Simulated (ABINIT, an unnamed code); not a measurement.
**Quasiparticle gap of F (C2/c) in ABINIT**

Wanted: ground state, empty states, screening and self-energy for F (C2/c).

Program: ABINIT 10.8.3. Level of theory: LDA and many-body steps on it, plane waves. Results are calculated unless marked as measured.

## (1) The structure

Symmetry: C2/c, No. 15, monoclinic system. Conventional cell: a = 5.113 Å, b = 3.168 Å, c = 6.622 Å, α = 90.00°, β = 94.87°, γ = 90.00°. F has 1 F at 1.41 Å nearest.

The cell and positions are those that the Materials Project relaxed with its own functionals (PBE, PBE+U or r2SCAN), kept fixed.

## (2) Ground state

This step: ABINIT 10.8.3; DFT, LDA, plane waves, norm-conserving pseudopotentials.

The ground-state density comes first.

Input file run.abi:

```
acell 3*1.0 Angstrom
rprim 
  2.556322424600 -1.584027248600 -0.000000000000
  2.556322424600 1.584027248600 -0.000000000000
  -0.562110604000 -0.000000000000 6.597708898900
ntypat 1
znucl 9
natom 4
typat 1 1 1 1
xred 
  0.595832880000 0.915335970000 0.597955500000
  0.084664030000 0.404167120000 0.902044500000
  0.404167120000 0.084664030000 0.402044500000
  0.915335970000 0.595832880000 0.097955500000
pp_dirpath "pseudos"
pseudos "F.upf"
ecut 36
ngkpt 8 8 4
nshiftk 1
shiftk 0 0 0
kptopt 1
chksymbreak 0
nband 20
occopt 1
tolvrs 1e-10
nstep 60
prtwf 0
optforces 0
optstress 0
indata_prefix "in"
outdata_prefix "out"
tmpdata_prefix "tmp"
```

Started as:

```
$ OMP_NUM_THREADS=1 mpirun -n 4 abinit run.abi > log
```

Numbers of over 12 decimals in the logs are rounded to 6 here.

The program printed:

```text
.Version 10.8.3 of ABINIT. v10.8.2 released Aug 2026.

 Symmetries : space group C2/c (# 15); Bravais mC (1-face-center monocl.)
================================================================================
 Values of the parameters that define the memory need of the present run
     intxc =       0    ionmov =       0      iscf =       7    lmnmax =       5
     lnmax =       5     mgfft =      72  mpssoang =       3    mqgrid =    3368
     natom =       4  nloc_mem =       1    nspden =       1   nspinor =       1
    nsppol =       1      nsym =       4    n1xccc =    2501    ntypat =       1
    occopt =       1   xclevel =       1
-    mband =          20        mffmem =           1         mkmem =          20
       mpw =        3736          nfft =       73728          nkpt =          78
================================================================================
  Rough estimation (10% accuracy) of disk space for files :
================================================================================

--------------------------------------------------------------------------------
------------- Echo of variables that govern the present computation ------------
--------------------------------------------------------------------------------
 -outvars: echo values of preprocessed input variables --------
            acell      1.8897261259E+00  1.8897261259E+00  1.8897261259E+00 Bohr

      chksymbreak           0
             ecut      3.60000000E+01 Hartree
-          fftalg         312

              ixc       -1012
              kpt      0.00000000E+00  0.00000000E+00  0.00000000E+00
                       1.25000000E-01  0.00000000E+00  0.00000000E+00
                       2.50000000E-01  0.00000000E+00  0.00000000E+00
                       3.75000000E-01  0.00000000E+00  0.00000000E+00
                       5.00000000E-01  0.00000000E+00  0.00000000E+00
                       1.25000000E-01  1.25000000E-01  0.00000000E+00
                       2.50000000E-01  1.25000000E-01  0.00000000E+00
                       3.75000000E-01  1.25000000E-01  0.00000000E+00
                       5.00000000E-01  1.25000000E-01  0.00000000E+00
   [... 39 further rows ...]
                      -3.75000000E-01  5.00000000E-01  2.50000000E-01
                      -2.50000000E-01  5.00000000E-01  2.50000000E-01
                       outvar_i_n : Printing only first  50 k-points.
         kptrlatt        8    0    0      0    8    0      0    0    4
          kptrlen      4.54639715E+01
P           mkmem          20
            natom           4
            nband          20
            ngfft          32      32      72
             nkpt          78
            nstep          60
             nsym           4
           ntypat           1
              occ      2.000000  2.000000  2.000000  2.000000  2.000000  2.000000
                       2.000000  2.000000  2.000000  2.000000  2.000000  2.000000
                       2.000000  2.000000  0.000000  0.000000  0.000000  0.000000
                       0.000000  0.000000
        optforces           0
        optstress           0
            prtwf           0
            rprim      2.5563224246E+00 -1.5840272486E+00 -0.0000000000E+00
[...]
spgroup          15

           tolvrs      1.00000000E-10

             xred      5.9583288000E-01  9.1533597000E-01  5.9795550000E-01
[...]
znucl        9.00000

================================================================================

 chkinp: Checking input parameters for consistency.

================================================================================
== DATASET  1 ==================================================================
-   mpi_nproc: 4, omp_nthreads: 1 (-1 if OMP is not activated)

--- !DatasetInfo
iteration_state: {dtset: 1, }
dimensions: {natom: 4, nkpt: 78, mband: 20, nsppol: 1, nspinor: 1, nspden: 1, mpw: 3736, }
cutoff_energies: {ecut:  36.0, pawecutdg:  -1.0, }
electrons: {nelect:   2.80000000E+01, charge:   0.00000000E+00, occopt:   1.00000000E+00, tsmear:   1.00000000E-02, }

 Real(R)+Recip(G) space primitive vectors, cartesian coordinates (Bohr,Bohr^-1):
 R(1)=  4.8307493 -2.9933777  0.0000000  G(1)=  0.1035036 -0.1670354  0.0088183
 R(2)=  4.8307493  2.9933777  0.0000000  G(2)=  0.1035036  0.1670354  0.0088183
 R(3)= -1.0622351  0.0000000 12.4678629  G(3)=  0.0000000  0.0000000  0.0802062
 Unit cell volume ucvol=  3.6057700E+02 bohr^3
 Angles (23,13,12)=  9.41380476E+01  9.41380476E+01  6.35689171E+01 degrees

 getcut: wavevector=  0.0000  0.0000  0.0000  ngfft=  32  32  72
         ecut(hartree)=     36.000   => boxcut(ratio)=   2.08502

--- Pseudopotential description ------------------------------------------------
- F Generated using ONCVPSP code by D. R. Hamann
-  9.00000   7.00000  201202                  znucl, zion, pspdat
12 -1012 2 -1 824                             pspcod,pspxc,lmax,lloc,mmax
     nproj     2     2     1
  pspatm : epsatm=    4.94580260
         --- l  ekb(1:nproj) -->
[...]
2   -2.364936
 pspatm: atomic psp has been read  and splines computed

   5.53929891E+02                                ecore*ucvol(ha*bohr**3)
--------------------------------------------------------------------------------

_setup2: Arith. and geom. avg. npw (full set) are    3720.379    3720.367

================================================================================

--- !BeginCycle
iteration_state: {dtset: 1, }
solver: {iscf: 7, nstep: 60, nline: 4, wfoptalg: 0, }
tolerances: {tolvrs: 1.00E-10, }

     iter   Etot(hartree)      deltaE(h)  residm     vres2
 ETOT  1  -97.822028954315    -9.782E+01 2.244E-01 6.313E+01
 ETOT  2  -97.929085402597    -1.071E-01 1.926E-02 6.884E+00
 ETOT  3  -97.931469121847    -2.384E-03 2.413E-03 1.969E-01
 ETOT  4  -97.931570843748    -1.017E-04 5.470E-04 2.076E-02
 ETOT  5  -97.931575884545    -5.041E-06 3.552E-04 2.455E-03
 ETOT  6  -97.931576436761    -5.522E-07 5.872E-04 1.768E-05
 ETOT  7  -97.931576437450    -6.888E-10 1.033E-04 1.147E-06
 ETOT  8  -97.931576437570    -1.198E-10 1.429E-04 1.937E-08
 ETOT  9  -97.931576437574    -4.263E-12 1.394E-04 6.694E-10
 ETOT 10  -97.931576437575    -1.094E-12 8.428E-05 2.940E-11

 At SCF step   10       vres2   =  2.94E-11 < tolvrs=  1.00E-10 =>converged.

--- !ResultsGS
iteration_state: {dtset: 1, }
comment   : Summary of ground state results
lattice_vectors:
- [  4.8307493,  -2.9933777,  -0.0000000, ]
- [  4.8307493,   2.9933777,  -0.0000000, ]
- [ -1.0622351,  -0.0000000,  12.4678629, ]
lattice_lengths: [   5.68300,    5.68300,   12.51303, ]
lattice_angles: [ 94.138,  94.138,  63.569, ] # degrees, (23, 13, 12)
lattice_volume:   3.6057700E+02
convergence: {deltae: -1.094E-12, res2:  2.940E-11, residm:  8.428E-05, diffor:  0.000E+00, }
etotal    :  -9.79315764E+01
entropy   :   0.00000000E+00
fermie    :  -1.49948339E-01
cartesian_stress_tensor: null
pressure_GPa: null
xred      :
- [  5.9583E-01,   9.1534E-01,   5.9796E-01,  F]
- [  8.4664E-02,   4.0417E-01,   9.0204E-01,  F]
- [  4.0417E-01,   8.4664E-02,   4.0204E-01,  F]
- [  9.1534E-01,   5.9583E-01,   9.7956E-02,  F]
cartesian_forces: null
force_length_stats: {min: null, max: null, mean: null, }

 Integrated electronic density in atomic spheres:
 ------------------------------------------------
 Atom  Sphere_radius  Integrated_density
[...]
4        2.00000          7.04400684
================================================================================

 ----iterations are completed or convergence reached----

 Mean square residual over all n,k,spin=   86.135E-09; max=  84.281E-06
 reduced coordinates (array xred) for    4 atoms
       0.595832880000      0.915335970000      0.597955500000
       0.084664030000      0.404167120000      0.902044500000
       0.404167120000      0.084664030000      0.402044500000
       0.915335970000      0.595832880000      0.097955500000
 rms dE/dt=  0.0000E+00; max dE/dt=  0.0000E+00; dE/dt below (all hartree)
    1       0.000000000000      0.000000000000      0.000000000000
    2       0.000000000000      0.000000000000      0.000000000000
    3       0.000000000000      0.000000000000      0.000000000000
    4       0.000000000000      0.000000000000      0.000000000000

 cartesian coordinates (angstrom) at end:
    1      3.526918     0.506102     3.945136
    2      0.742561     0.506102     5.951427
    3      1.023617    -0.506102     2.652573
    4      3.807973    -0.506102     0.646282
 length scales=  1.889726125908  1.889726125908  1.889726125908 bohr
              =  1.000000000000  1.000000000000  1.000000000000 angstroms
 prteigrs : about to open file out_EIG
 Fermi (or HOMO) energy (hartree) =  -0.14995   Average Vxc (hartree)=  -0.34104
 Eigenvalues (hartree) for nkpt=  78  k points:
 kpt#   1, nband= 20, wtk=  0.00391, kpt=  0.0000  0.0000  0.0000 (reduced coord)
  -1.06597   -1.05857   -0.83439   -0.81244   -0.41400   -0.37132   -0.27287   -0.26985
  -0.26577   -0.26390   -0.16903   -0.15694   -0.15211   -0.14995   -0.06366   -0.02238
   0.19401    0.28246    0.32920    0.54936
 prteigrs : prtvol=0 or 1, do not print more k-points.

--- !EnergyTerms
iteration_state     : {dtset: 1, }
comment             : Components of total free energy in Hartree
kinetic             :  6.29129754859653E+01
hartree             :  3.30441132535293E+01
xc                  : -2.10930659941381E+01
Ewald energy        : -5.65055498526903E+01
psp_core            :  1.53623188785579E+00
local_psp           : -1.07836063315728E+02
non_local_psp       : -9.99021790236967E+00
total_energy        : -9.79315764375753E+01
total_energy_eV     : -2.66485395212067E+03
band_energy         : -1.27041971888547E+01

== END DATASET(S) ==============================================================
================================================================================

 -outvars: echo values of variables after computation  --------
           etotal     -9.7931576438E+01
            nband          20
             nkpt          78
          spgroup          15
 [... the other variables as echoed above ...]

 Calculation completed.
```

Wall time 58 s (4 MPI ranks of Arm Neoverse N1, shared host); peak memory 0.37 GiB; 3.9 min of CPU time.

This step gave:

```yaml
total_energy: -2664.8540 eV
gap: 2.348 eV
k_of_the_valence_top: 0, 0, 0
k_of_the_conduction_bottom: 0, 0, 0
least_direct_gap: 2.348 eV
```

The gap is direct, at Γ.

(Part 1 of 3 ends here.)

[Paths, hosts, dates, memory and timing lines, banners, echoed tables and standing remarks are left out of the program output.]

[Logs are printed without paths, hosts, clocks, repeated set-up lines and the standing remarks that a program may print on its own settings, such as how far it seeks lower states.]

[Runs of the session that timed out or met a known fault of the program may be left out.]

[Hosts, paths, dates, database ids (printed as entryN), source tags and the programs' standing remarks are cut or masked in the printed files.]

[G0W0 gaps are taken among the corrected bands and points alone; a level outside them can change the order at an edge.]

[Where the unnamed code stands beside ABINIT at settings called matched, ABINIT's density can come from a denser mesh and the files from another edition; pairs whose starting gaps differed by over 0.03 eV were left out, so agreement reads better than it is.]
